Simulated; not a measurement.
# Calculated records

```
Monolayer Sc2CCl2: surface electronic structure
1.0
     3.37579    0.00000    0.00000
    -1.68789    2.92352    0.00000
     0.00000    0.00000   20.79104
Cl Sc C
2 2 1
Direct
  0.33333 0.66667 0.63823
  0.66667 0.33333 0.36177
  0.66667 0.33333 0.55867
  0.33333 0.66667 0.44133
  0.00000 0.00000 0.50000
# method: DFT, PBEsol, plane-wave PAW, default files, scalar-relativistic
# program: unnamed code
# settings of one run: cutoff 420 eV, 12×12×1 k-mesh, Fermi-Dirac occupations, smearing width 0.02 eV, photon energies (21.2, 150, 600, 1486.7, 5414.7) eV, gaussian fwhm 0.15 eV, lorentzian fwhm at zero 0.05 eV, lorentzian slope 0.05 eV per eV, sample temperature 20 K, light unpolarised, analyser angle 54.7 deg from the beam (unpolarised) or the polarisation (linear), emission gaussian fwhm 0.5 eV, DOS method Gaussian, spectral half width 0.2 eV, supercell matrix ([1, 0, 0], [0, 1, 0], [0, 0, 1]), paw
# cost: 4 runs, 32 s in all on 2 threads of Arm Neoverse V2, shared host (the runs of this entry)
# notes: The program’s warnings: xc potential rough in thin density. At 1486.7 eV the valence spectrum has its highest listed peaks within 13 eV at 2.9 eV (Cl 3p), 3.7 eV (Cl 3p) and 4.6 eV (Cl 3p), and the deeper Sc 3p line at 26.7 eV is higher still (without the spin–orbit splitting that a measurement shows). The affinity uses the Kohn–Sham gap, which is too small, so the true affinity is lower and the true ionisation potential usually higher.
# ionisation potential: 5.88 eV
# electron affinity (Kohn–Sham): 5.13 eV
```

[Logs are printed without paths, hosts, clocks, repeated set-up lines and the standing remarks that a program may print on its own settings, such as how far it seeks lower states.]

[Hosts, paths, dates, database ids (printed as entryN), source tags and the programs' standing remarks are cut or masked in the printed files.]

[Maps of the electrostatic potential energy from the program leave out the sawtooth potential of an applied field or a dipole correction, so their vacuum need not be flat; work functions include it.]
